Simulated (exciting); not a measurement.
Consider SiO2 (Stishovite), space group P4_2/mnm.

```xyz
6
Lattice="4.1773 0.0000 0.0000 0.0000 4.1773 0.0000 0.0000 0.0000 2.6652" Properties=species:S:1:pos:R:3 pbc="T T T"
Si    2.0886    2.0886    1.3326
Si    0.0000    0.0000    0.0000
O     3.3665    0.8108    1.3326
O     2.8995    2.8995    0.0000
O     0.8108    3.3665    1.3326
O     1.2778    1.2778    0.0000
```

Absorber: atom 3, with nearest neighbours 2 Si at 1.76 Å and 1 Si at 1.81 Å (site symmetry m2m). Method: exciting, all-electron LAPW+lo, PBEsol, exchange and screened direct term (singlet BSE), 3×3×5 shifted k points, 18 conduction bands, |G+q| up to 3 bohr⁻¹, full RPA screening with nempty = 40, Lorentzian half width 0.45 eV.

**Question.** What does the O K spectrum look like, and is there a bound core exciton?

Bound core exciton? Undecided on this mesh: the first bright state (over 5 % of the brightest) lies at -0.33 eV from the Kohn–Sham onset and at -0.94 eV from the lowest bare transition of its own mesh; weaker or dark states reach down to -0.98 eV. Maxima (height): -0.2 eV (1.00) and 4.6 eV (0.79).

Energy from the Kohn–Sham onset, core level to the lowest empty state found on the meshes used; Im ε in relative units:

```csv
E (eV),Im ε
-4.0,0.02
-3.5,0.03
-3.0,0.04
-2.5,0.06
-2.0,0.08
-1.5,0.14
-1.0,0.29
-0.5,0.75
0.0,0.92
0.5,0.51
1.0,0.43
1.5,0.40
2.0,0.43
2.5,0.56
3.0,0.59
3.5,0.66
4.0,0.68
4.5,0.78
5.0,0.72
5.5,0.59
6.0,0.55
6.5,0.49
7.0,0.40
7.5,0.29
8.0,0.23
8.5,0.18
9.0,0.13
9.5,0.09
10.0,0.07
10.5,0.08
11.0,0.08
11.5,0.08
12.0,0.07
12.5,0.06
13.0,0.05
13.5,0.05
```

Binding energies aren't converged on 45 k points, and fine structure above the first lines is partly noise of the mesh. Exchange and the short-range direct term aren't converged in the kernel cutoff. The zero comes from the unshifted 4×4×6 ground-state mesh; it is exact only where the band minimum lies on that mesh. The Kohn–Sham onset, 509 eV, is no photon energy: the scale needs a rigid shift. Bands and screening come from semilocal DFT, whose small gap overscreens. Vibrations and energy-dependent lifetimes are left out. The structure is a published determination, not relaxed.

Wall times in the study that this comes from, which may hold more runs than are used here (exciting, PBEsol, LAPW, SiO2, 6 atoms), all on 4 MPI ranks of Arm Neoverse V1, shared host:

| run | k-mesh | empty bands | runs | wall time |
| --- | --- | --- | --- | --- |
| SCF | 4×4×6 | – | 2 | 94 s to 1.8 min each |
| core-level BSE | 3×3×5 | 18 | 1 | 5.9 min |

Each time is that of one step. Some steps read the files of earlier runs, which need not all be listed here.

[Banner, clock and machine lines of the logs are left out without a mark of their own.]

[Logs are printed without paths, hosts, clocks, repeated set-up lines and the standing remarks that a program may print on its own settings, such as how far it seeks lower states.]

[Hosts, paths, dates, database ids (printed as entryN), source tags and the programs' standing remarks are cut or masked in the printed files.]
